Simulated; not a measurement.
# Charge state +1 of Tl_Li in LiF (Fm-3m)

How does the lattice of LiF (Fm-3m) respond to Tl_Li at charge +1, and which states lie at the filling edge? The model is a cell of 54 host atoms with 1 Li taken out and 1 Tl put in.

Main program and level: unnamed code; plane-wave PAW DFT, PBEsol; relaxation and single points of a defect supercell at fixed charge in a uniform background.

## 1. Set-up

The cell holds 54 atoms: 26 Li, 27 F and 1 Tl. Cell: a = 8.499 Å, b = 8.499 Å, c = 8.499 Å, α = 60.0°, β = 60.0°, γ = 60.0°. It derives from LiF (space group Fm-3m). Nearest the centre at fractional (0.667, 0.667, 0.333): Tl51 at 0.00 Å, F32 at 2.00 Å, F34 at 2.00 Å, F28 at 2.00 Å, F44 at 2.00 Å, F46 at 2.00 Å, F50 at 2.00 Å, Li35 at 2.83 Å. The cell carries charge +1.

The host's dielectric constants go in as inputs: 2.09 for the electrons alone, 9.46 with the ions, from a response run on this crystal (DFPT, PBEsol) at that run's own cell.

The cell's shortest repeat is 8.5 Å.

The run is spin-polarised, with the moment locked to 1 μB.

## 2. Relaxation, PBEsol

Each atom starts 0.05 Å or so off its site in a random direction: a symmetric start keeps its symmetry, and would miss off-centre moves and Jahn–Teller distortions. Forces are taken at one point at (¼, ¼, ¼). The cell holds 1 electron fewer than the neutral one, with a uniform background that keeps it neutral on the whole. The electron count is odd, so at least one spin is unpaired; this run locks the moment at 1 μB.

Input file qp1_M1.relax/input.yaml:

```yaml
crystal:
  lattice:
    - [0.0, 6.00988155, 6.00988155]
    - [6.00988155, 0.0, 6.00988155]
    - [6.00988155, 6.00988155, 0.0]
  atoms:
    - { symbol: Li, position: [0.0, 0.0, 0.0] }
    - { symbol: F, position: [0.16666667, 0.16666667, 0.16666667] }
    - { symbol: Li, position: [0.0, 0.0, 0.33333333] }
    - { symbol: F, position: [0.16666667, 0.16666667, 0.5] }
    - { symbol: Li, position: [0.0, 0.0, 0.66666667] }
    - { symbol: F, position: [0.16666667, 0.16666667, 0.83333333] }
    - { symbol: Li, position: [0.0, 0.33333333, 0.0] }
    - { symbol: F, position: [0.16666667, 0.5, 0.16666667] }
    - { symbol: Li, position: [0.0, 0.33333333, 0.33333333] }
    - { symbol: F, position: [0.16666667, 0.5, 0.5] }
    - { symbol: Li, position: [0.0, 0.33333333, 0.66666667] }
    - { symbol: F, position: [0.16666667, 0.5, 0.83333333] }
    - { symbol: Li, position: [0.0, 0.66666667, 0.0] }
    - { symbol: F, position: [0.16666667, 0.83333333, 0.16666667] }
    - { symbol: Li, position: [0.0, 0.66666667, 0.33333333] }
    - { symbol: F, position: [0.16666667, 0.83333333, 0.5] }
    - { symbol: Li, position: [0.0, 0.66666667, 0.66666667] }
    - { symbol: F, position: [0.16666667, 0.83333333, 0.83333333] }
    - { symbol: Li, position: [0.33333333, 0.0, 0.0] }
    - { symbol: F, position: [0.5, 0.16666667, 0.16666667] }
    - { symbol: Li, position: [0.33333333, 0.0, 0.33333333] }
    - { symbol: F, position: [0.5, 0.16666667, 0.5] }
    - { symbol: Li, position: [0.33333333, 0.0, 0.66666667] }
    - { symbol: F, position: [0.5, 0.16666667, 0.83333333] }
    - { symbol: Li, position: [0.33333333, 0.33333333, 0.0] }
    - { symbol: F, position: [0.5, 0.5, 0.16666667] }
    - { symbol: Li, position: [0.33333333, 0.33333333, 0.33333333] }
    - { symbol: F, position: [0.5, 0.5, 0.5] }
    - { symbol: Li, position: [0.33333333, 0.33333333, 0.66666667] }
    - { symbol: F, position: [0.5, 0.5, 0.83333333] }
    - { symbol: Li, position: [0.33333333, 0.66666667, 0.0] }
    - { symbol: F, position: [0.5, 0.83333333, 0.16666667] }
    - { symbol: Li, position: [0.33333333, 0.66666667, 0.33333333] }
    - { symbol: F, position: [0.5, 0.83333333, 0.5] }
    - { symbol: Li, position: [0.33333333, 0.66666667, 0.66666667] }
    - { symbol: F, position: [0.5, 0.83333333, 0.83333333] }
    - { symbol: Li, position: [0.66666667, 0.0, 0.0] }
    - { symbol: F, position: [0.83333333, 0.16666667, 0.16666667] }
    - { symbol: Li, position: [0.66666667, 0.0, 0.33333333] }
    - { symbol: F, position: [0.83333333, 0.16666667, 0.5] }
    - { symbol: Li, position: [0.66666667, 0.0, 0.66666667] }
    - { symbol: F, position: [0.83333333, 0.16666667, 0.83333333] }
    - { symbol: Li, position: [0.66666667, 0.33333333, 0.0] }
    - { symbol: F, position: [0.83333333, 0.5, 0.16666667] }
    - { symbol: Li, position: [0.66666667, 0.33333333, 0.33333333] }
    - { symbol: F, position: [0.83333333, 0.5, 0.5] }
    - { symbol: Li, position: [0.66666667, 0.33333333, 0.66666667] }
    - { symbol: F, position: [0.83333333, 0.5, 0.83333333] }
    - { symbol: Li, position: [0.66666667, 0.66666667, 0.0] }
    - { symbol: F, position: [0.83333333, 0.83333333, 0.16666667] }
    - { symbol: Tl, position: [0.66666667, 0.66666667, 0.33333333] }
    - { symbol: F, position: [0.83333333, 0.83333333, 0.5] }
    - { symbol: Li, position: [0.66666667, 0.66666667, 0.66666667] }
    - { symbol: F, position: [0.83333333, 0.83333333, 0.83333333] }
  host:
    repeats: [3, 3, 3]
    atoms:
      - { symbol: Li, position: [0.0, 0.0, 0.0] }
      - { symbol: F, position: [0.5, 0.5, 0.5] }
total_charge: 1
basis:
  ecutwfc: 420
  xc_grid: 2
hamiltonian:
  xc: pbesol
  pseudopotentials: { kind: paw, paw: { folder: soft_1 }, xc_functional: pbe }
kpoints:
  mp_grid: { grid: [1, 1, 1], shift: [0.25, 0.25, 0.25] }
magnetization:
  spin_polarized: true
  initial_magnetization: 1
  spin_locking: { lock_magnetization: hard }
scf:
  occupations: { method: fixed }
  max_iter: 60
output:
  forces: true
  charged_corrections:
    epsilon: 2.09
    static_epsilon: 9.46
    defect_position: [0.666667, 0.666667, 0.333333]
relax:
  f_tol: 0.02
  max_steps: 80
  random_displacement: { amplitude: 0.05, seed: 4256 }
checkpoint:
  write: "../qp1_M1.relax.run"
  compress: false
  write_wavefunctions: true
  write_every: 100000
```

Started as:

```
$ dft run input.yaml --threads 4 --pin off --max-ram 7536MiB --backend cpu --events-out ev --progress --plain --runs-dir out
```

Numbers of over 12 decimals in the logs are rounded to 6 here.

Log:

```text
[... repeated set-up lines and file paths are left out, and long positions are rounded to six places ...]
Engine: dft, aarch64-unknown-linux-gnu
Pseudopotentials: kind: paw
Pseudopotential: Li, paw, valence charge 3, recommended cutoff 420 eV (normal), soft_1/Li.paw
Pseudopotential: F, paw, valence charge 7, recommended cutoff 420 eV (normal), soft_1/F.paw
Pseudopotential: Tl, paw, valence charge 13, recommended cutoff 420 eV (normal), soft_1/Tl.paw
Functional definition: PBEsol
  exchange = pbesol_x
  correlation = pbesol_c
Crystal: 54 atoms, lattice volume = 434.138 Å³
Basis set: ecut = 420 eV, 8441 PW (Γ), exchange–correlation on 120×120×120 points (8 copies of the dense FFT grid, shifted against one another)
Bands: 194, of which v1, the nominal top of the filled ones, is band 140 counted from 1 (139 counted from 0)
Symmetry: 1 space group operations
k-points: 1
Non-local potential: Li, projectors of the file, l = 0: 3, l = 1: 2, l = 2: 1
Non-local potential: F, projectors of the file, l = 0: 2, l = 1: 2, l = 2: 1
Non-local potential: Tl, projectors of the file, l = 0: 2, l = 1: 2, l = 2: 2, l = 3: 1
PAW form: soft (Blöchl's): semilocal exchange-correlation on the pseudo side does not see the compensation charge
PAW frozen core: F, regenerated for the run's functional, and the local potential with it (the file was generated under x = pbe(κ = 0.804, μ = 0.219515), c = pbe(β = 0.066725))
PAW frozen core: Tl, regenerated for the run's functional, and the local potential with it (the file was generated under x = pbe(κ = 0.804, μ = 0.219515), c = pbe(β = 0.066725))
PAW one-centre angular grid: Li, 110 points (default); XC on 64 Gauss nodes
PAW one-centre angular grid: F, 110 points (default); XC on 64 Gauss nodes
PAW one-centre angular grid: Tl, 590 points (default); XC on 64 Gauss nodes
Initial density: superposition of atomic densities (chi_scale 0.1, normalization cell, long waves kept (reshape's long-wave potential 0.53 eV rms))
Starting moments: Σ|m| = 1 μB on 54 of 54 sites
Initial wavefunctions: pseudopotential atomic-orbital guess
Functional: x = pbesol(κ = 0.804, μ = 0.123457), c = pbesol(β = 0.046)
SCF iter   1: F=—  HF=-38267.451388 eV  |F-HF|=—  |Δ(HF+E_count)|=         —  Δρ=3.88e-2 (↑3.63e-2 ↓3.88e-2)  dr2=2.02e1  dr2_m=1.85e-1  M=1.000 μB ∫|m|=1.036 μB  β_m=0.30  ethr=3.10e-3  ⟨swp⟩=5.0  Hψ=1197  notcnv=0  defer=104
preconditioner: auto → Resta (q_TF=auto, 2.534 Å⁻¹)  ε∞=2.8  [insulator: Δε(μ)=3.742 eV  Ē_g=19.625 eV  n_scr=112 (ndim 8)  ℏωp=26.6 eV  f_vac=0.000  ε∞_Penn≈2.8]
spin=Collinear: Resta preconditioning applied to the charge; magnetization (m = ρ↑ − ρ↓) channel mixes plain (no charge-response kernel on spin).
SCF iter   2: F=—  HF=-38264.983598 eV  |F-HF|=—  |Δ(HF+E_count)|=    2.47e0  Δρ=2.53e-2 (↑2.36e-2 ↓2.53e-2)  dr2=8.16e0  dr2_m=8.65e-2  M=1.000 μB ∫|m|=1.039 μB  β_m=0.53  ethr=3.10e-3  ⟨swp⟩=3.0  Hψ=589  notcnv=0  defer=102
SCF iter   3: F=—  HF=-38264.750408 eV  |F-HF|=—  |Δ(HF+E_count)|=   2.33e-1  Δρ=6.73e-3 (↑6.35e-3 ↓6.73e-3)  dr2=5.06e-1  dr2_m=3.16e-3  M=1.000 μB ∫|m|=1.054 μB  β_m=0.59  ethr=2.93e-3  ⟨swp⟩=3.0  Hψ=596  notcnv=0  defer=95
SCF iter   4: F=—  HF=-38264.790414 eV  |F-HF|=—  |Δ(HF+E_count)|=   4.00e-2  Δρ=1.86e-3 (↑1.86e-3 ↓1.84e-3)  dr2=4.73e-2  dr2_m=1.49e-4  M=1.000 μB ∫|m|=1.062 μB  β_m=0.70  ethr=1.82e-4  ⟨swp⟩=2.5  Hψ=577  notcnv=0  defer=105
SCF iter   5: F=—  HF=-38264.807204 eV  |F-HF|=—  |Δ(HF+E_count)|=   1.68e-2  Δρ=4.03e-4 (↑3.87e-4 ↓4.03e-4)  dr2=1.47e-3  dr2_m=1.13e-5  M=1.000 μB ∫|m|=1.065 μB  β_m=0.85  ethr=1.69e-5  ⟨swp⟩=2.5  Hψ=474  notcnv=0  defer=105
SCF iter   6: F=—  HF=-38264.809769 eV  |F-HF|=—  |Δ(HF+E_count)|=   2.57e-3  Δρ=2.57e-4 (↑2.57e-4 ↓2.53e-4)  dr2=6.02e-4  dr2_m=1.28e-6  M=1.000 μB ∫|m|=1.064 μB  β_m=0.71  ethr=5.27e-7  ⟨swp⟩=2.0  Hψ=527  notcnv=0  defer=105
SCF iter   7: F=—  HF=-38264.809656 eV  |F-HF|=—  |Δ(HF+E_count)|=   1.13e-4  Δρ=3.96e-5 (↑3.96e-5 ↓3.89e-5)  dr2=1.64e-5  dr2_m=1.49e-7  M=1.000 μB ∫|m|=1.064 μB  β_m=0.76  ethr=2.16e-7  ⟨swp⟩=2.0  Hψ=524  notcnv=0  defer=105
SCF iter   8: F=-38264.809667 eV  HF=-38264.809667 eV  |F-HF|=5.60e-7  |Δ(HF+E_count)|=   1.07e-5  Δρ=9.75e-6 (↑9.75e-6 ↓9.17e-6)  dr2=1.04e-6  dr2_m=5.77e-9  M=1.000 μB ∫|m|=1.064 μB  ethr=3.58e-9  ⟨swp⟩=3.0  Hψ=902  notcnv=0
SCF 1 converged in 8 iterations: F = -38264.809667 eV  dr2 = 1.04e-6
  greatest PAW one-centre occupation: 1.000 electrons in one spin orbital (limit 2), on the Li atom at site 36 (counted from 0), in its partial waves of l = 0
relax step   1: F+E_penalty+E_count = -38264.80966729 eV  Δ(F+E_penalty+E_count) = +0.000e0 eV  max|allowed force component| = 7.532e0 eV/Å  Δτ_max = 0.0000 Å  (8 SCF iters, dr2 threshold 1.00e-5 eV, accepted)
[... the SCF cycles and remarks between the steps are left out from here to the last step ...]
relax step   2: F+E_penalty+E_count = -38269.42768271 eV  Δ(F+E_penalty+E_count) = -4.618e0 eV  max|allowed force component| = 1.770e0 eV/Å  Δτ_max = 0.1964 Å  (6 SCF iters, dr2 threshold 1.00e-4 eV, accepted)
relax step   3: F+E_penalty+E_count = -38270.10274918 eV  Δ(F+E_penalty+E_count) = -6.751e-1 eV  max|allowed force component| = 2.258e-1 eV/Å  Δτ_max = 0.1553 Å  (6 SCF iters, dr2 threshold 1.00e-4 eV, accepted)
relax step   4: F+E_penalty+E_count = -38270.01467857 eV  Δ(F+E_penalty+E_count) = +8.807e-2 eV  max|allowed force component| = 4.076e-1 eV/Å  Δτ_max = 0.2000 Å  (8 SCF iters, dr2 threshold 3.19e-6 eV, rejected (line search))
relax step   5: F+E_penalty+E_count = -38270.18100192 eV  Δ(F+E_penalty+E_count) = -7.825e-2 eV  max|allowed force component| = 7.894e-2 eV/Å  Δτ_max = 0.0496 Å  (9 SCF iters, accepted)
SCF iter   1: F=—  HF=-38270.184749 eV  |F-HF|=—  |Δ(HF+E_count)|=         —  Δρ=7.50e-4 (↑6.79e-4 ↓7.50e-4)  dr2=4.01e-3  dr2_m=1.32e-4  M=1.000 μB ∫|m|=1.081 μB  β_m=0.30  ethr=5.91e-6  ⟨swp⟩=5.0  Hψ=736  notcnv=0  defer=104
SCF iter   2: F=—  HF=-38270.184875 eV  |F-HF|=—  |Δ(HF+E_count)|=   1.26e-4  Δρ=5.21e-4 (↑4.68e-4 ↓5.21e-4)  dr2=1.83e-3  dr2_m=6.45e-5  M=1.000 μB ∫|m|=1.081 μB  β_m=0.60  ethr=1.44e-6  ⟨swp⟩=2.0  Hψ=414  notcnv=0  defer=103
SCF iter   3: F=—  HF=-38270.185221 eV  |F-HF|=—  |Δ(HF+E_count)|=   3.46e-4  Δρ=7.47e-5 (↑6.80e-5 ↓7.47e-5)  dr2=6.77e-5  dr2_m=9.36e-7  M=1.000 μB ∫|m|=1.081 μB  β_m=0.67  ethr=6.58e-7  ⟨swp⟩=2.0  Hψ=464  notcnv=0  defer=105
SCF iter   4: F=—  HF=-38270.185810 eV  |F-HF|=—  |Δ(HF+E_count)|=   5.89e-4  Δρ=3.48e-5 (↑3.21e-5 ↓3.48e-5)  dr2=1.21e-5  dr2_m=5.70e-8  M=1.000 μB ∫|m|=1.081 μB  β_m=0.64  ethr=2.43e-8  ⟨swp⟩=2.0  Hψ=513  notcnv=0  defer=101
SCF iter   5: F=—  HF=-38270.185808 eV  |F-HF|=—  |Δ(HF+E_count)|=   2.02e-6  Δρ=8.91e-6 (↑8.59e-6 ↓8.91e-6)  dr2=7.88e-7  dr2_m=1.11e-8  M=1.000 μB ∫|m|=1.081 μB  β_m=0.78  ethr=4.34e-9  ⟨swp⟩=2.0  Hψ=514  notcnv=0  defer=101
SCF iter   6: F=—  HF=-38270.185809 eV  |F-HF|=—  |Δ(HF+E_count)|=   4.48e-7  Δρ=5.84e-6 (↑5.09e-6 ↓5.84e-6)  dr2=3.15e-7  dr2_m=2.12e-9  M=1.000 μB ∫|m|=1.081 μB  β_m=0.69  ethr=3.58e-11  ⟨swp⟩=3.5  Hψ=955  notcnv=0
SCF iter   7: F=-38270.185809 eV  HF=-38270.185809 eV  |F-HF|=3.20e-10  |Δ(HF+E_count)|=   3.46e-8  Δρ=1.10e-6 (↑1.07e-6 ↓1.10e-6)  dr2=1.31e-8  dr2_m=1.16e-10  M=1.000 μB ∫|m|=1.081 μB  ethr=3.58e-11  ⟨swp⟩=1.0  Hψ=910  notcnv=0
SCF 6 converged in 7 iterations: F = -38270.185809 eV  dr2 = 1.31e-8
relax step   6: F+E_penalty+E_count = -38270.18580878 eV  Δ(F+E_penalty+E_count) = -4.807e-3 eV  max|allowed force component| = 5.679e-3 eV/Å  Δτ_max = 0.0132 Å  (7 SCF iters, accepted)
NSCF: frozen V_eff on 1 k-points
the band table was solved once a step of the walk had ended and its energy, with any forces and stress, was formed, with the checks that follow a solve (1893 applications of the Hamiltonian). They found nothing against the state; [...]
SCF converged after 7 iterations
Stability checked in part: among states of this total moment the steps that led to this state did not find it unstable. No probe was made; neither looks for a lower state of another moment (fixed_total_moment; see scf.lower_state_search)
Magnetization: 1.0000 μB (140.0000 up, 139.0000 down)
Absolute magnetization: 1.0498 μB (∫|ρ↑−ρ↓|, with the PAW one-centre terms)
Spin contamination: 0.0004 ħ² per cell (⟨S²⟩ above its minimum at these occupations)
Per-site moments (μB) at R_I (Å): [(0.00158228, 0.756418), (-8.83398524424246e-5, 0.791449), (5.203519866788704e-5, 0.823472), [... 51 left out ...]
Free energy (F): -38270.185809 eV
Harris-Foulkes:  -38270.185809 eV  (|F-HF|=3.20e-10)
Internal energy: -38270.185809 eV  (E = F + TS)
E sigma→0 (E₀):  -38270.185809 eV
Fermi energy:    5.083272 (↑ 5.083272, ↓ 1.762115) eV
--- Per-component energies (eV) ---
  E_band       = -2927.666461
  E_kinetic    = 6078.543244
  E_local      = -17864.158661  (includes V_loc(G=0)·N_el)
  E_nonlocal   = 2180.625226
  E_hartree    = 6209.706961
  E_xc         = -2486.452594
  E_vxc        = -3097.792118  (∫ρ·V_xc dr)
  E_paw        = -15985.133762  (= ΣΔE_a)
  E_vpaw       = -2644.322231  (= ΣTr[D̂ρ^β])
  E_aug_tail   = 0.025784  (compensation charges beyond the density's cutoff)
  E_ewald      = -16404.526293
  E_core_change = 1.184285  (= ΣΔE_core)
  E_smearing   = -0.000000  (= −TS)
  E_closure    = 0.000000  (closes the sum)
  E_deformation_potential = 16.460212  (in the stress; not in F)
  Σ components = -38270.185809   (vs F -38270.185809, Δ=0.00e0)
--- Forces (eV/Å), atoms counted from 1 ---
  atom   1  Li    -0.00068206    -0.00061915    -0.00439049
  atom   2  F     -0.00012116    -0.00167300    -0.00073786
  [... 25 atoms left out ...]
  atom  28  F     -0.00181559    -0.00050631    -0.00127018
  [... 3 atoms left out ...]
  atom  32  F      0.00104258     0.00017061    -0.00078039
  [... 1 atom left out ...]
  atom  34  F      0.00005239    -0.00016459    -0.00133858
  atom  35  Li    -0.00043527    -0.00010552     0.00082018
  [... 8 atoms left out ...]
  atom  44  F     -0.00263866    -0.00035518    -0.00025693
  [... 1 atom left out ...]
  atom  46  F      0.00367377     0.00188877    -0.00178075
  atom  47  Li     0.00018610     0.00046469     0.00150262
  [... 2 atoms left out ...]
  atom  50  F      0.00567876    -0.00163622     0.00228602
  atom  51  Tl     0.00186901    -0.00122601     0.00006535
  [... 1 atom left out ...]
  atom  53  Li    -0.00239465    -0.00015166    -0.00130930
  [... 1 atom left out ...]
  max |Σ_I F_I| component: 2.49e-5 eV/Å
--- Charged-cell corrections in eV (Makov–Payne, q = +1.000 e, ε = 9.460) ---
  F (periodic)     = -38270.185809  (uncorrected; the corrections below are reported, never added to it)
  E_corr1          = +0.290309  (monopole, q²α_M/2εL)
  F Makov-Payne    = -38269.895499  (F + E_corr1; no measured alignment; for a localised charge, not one spread in a band: unchecked)
  no potential alignment in this run, which stands beside a crystal: run the host's input off dft write-host-input, and read the two finished runs by dft place-levels (neither reads a slab, a wire or a sheet, whose cell leaves a vacuum)
--- Band table (eV) ---
  k-point 0 ↑: bands = ["-38.3962", "-38.3781", "-38.3779", "-38.3775", [... 186 left out ...] "19.0232", "19.1795", "19.1812", "19.2170"]
  k-point 0 ↓: bands = ["-38.3957", "-38.3776", "-38.3774", "-38.3770", [... 186 left out ...] "19.0507", "19.2129", "19.2144", "19.2391"]
--- Relaxed structure (6 steps of the walk, 5 accepted, 0 SCFs on fresh bases) ---
  F+E_penalty+E_count = -38270.18580878 eV   max|allowed force component| = 5.679e-3 eV/Å
  atoms:
    - { symbol: Li, position: [0.006919, 0.006677, -0.006697] }
    - { symbol: F, position: [0.167338, 0.167080, 0.165573] }
    [... 25 atoms left out ...]
    - { symbol: F, position: [0.480221, 0.480021, 0.518673] }
    [... 3 atoms left out ...]
    - { symbol: F, position: [0.480345, 0.852852, 0.145647] }
    [... 1 atom left out ...]
    - { symbol: F, position: [0.481712, 0.854327, 0.519835] }
    - { symbol: Li, position: [0.318875, 0.667073, 0.681288] }
    [... 8 atoms left out ...]
    - { symbol: F, position: [0.853012, 0.480033, 0.145871] }
    [... 1 atom left out ...]
    - { symbol: F, position: [0.854632, 0.481307, 0.519615] }
    - { symbol: Li, position: [0.667267, 0.318654, 0.681250] }
    [... 2 atoms left out ...]
    - { symbol: F, position: [0.854677, 0.853803, 0.146970] }
    - { symbol: Tl, position: [0.667215, 0.667125, 0.332915] }
    [... 1 atom left out ...]
    - { symbol: Li, position: [0.667546, 0.667486, 0.681004] }
    [... 1 atom left out ...]
```

Elapsed: 55 s, on 4 threads of Arm Neoverse V1, shared host; peak memory 1.3 GiB.

The steps of the relaxation:

| step | energy less that of the first step (eV) | largest force component (eV/Å) |
| --- | --- | --- |
| 1 | 0.0000 | 7.5321 |
| 2 | -4.6180 | 1.7703 |
| 3 | -5.2931 | 0.2258 |
| 4 | -5.2050 | 0.4076 |
| 5 | -5.3713 | 0.0789 |
| 6 | -5.3761 | 0.0057 |

Relaxation step 4 was tried and not accepted.

The atoms that moved most (Å, from the sites as typed, ahead of the random displacement, the mean shift of all atoms taken out):

| atom | dx | dy | dz | length |
| --- | --- | --- | --- | --- |
| F34 | 0.246 | 0.008 | 0.010 | 0.246 |
| F28 | -0.007 | -0.008 | -0.246 | 0.246 |
| F32 | -0.009 | -0.245 | -0.007 | 0.246 |
| F46 | 0.006 | 0.245 | 0.009 | 0.245 |
| F50 | 0.005 | 0.009 | 0.245 | 0.245 |
| F44 | -0.245 | -0.008 | -0.008 | 0.245 |
| Li33 | -0.003 | -0.091 | -0.091 | 0.129 |
| Li39 | 0.092 | 0.003 | 0.090 | 0.129 |

The largest force component ends at 0.0057 eV/Å, within the tolerance of 0.02 eV/Å. The energy fell by 5.38 eV, counted from the randomly displaced start.

Neighbours of Tl51 at the end:

| atom | distance (Å) |
| --- | --- |
| F28 | 2.248 |
| F46 | 2.248 |
| F34 | 2.248 |
| F44 | 2.249 |
| F32 | 2.249 |
| F50 | 2.249 |
| Li35 | 2.961 |
| Li21 | 2.961 |
| Li47 | 2.961 |
| Li33 | 2.961 |
| Li49 | 2.961 |
| Li53 | 2.961 |
| Li37 | 2.962 |
| Li45 | 2.962 |
| Li15 | 2.962 |
| Li39 | 2.962 |

[end of part 1 of 2]

[Logs are printed without paths, hosts, clocks, repeated set-up lines and the standing remarks that a program may print on its own settings, such as how far it seeks lower states.]

[Hosts, paths, dates, database ids (printed as entryN), source tags and the programs' standing remarks are cut or masked in the printed files.]

[A defect's name tells the site on which it was built; relaxed atoms can leave that site.]

[For some hosts the program warned that the k-mesh of the response run may be too coarse for force constants and the static dielectric constant; such warnings are not shown here.]
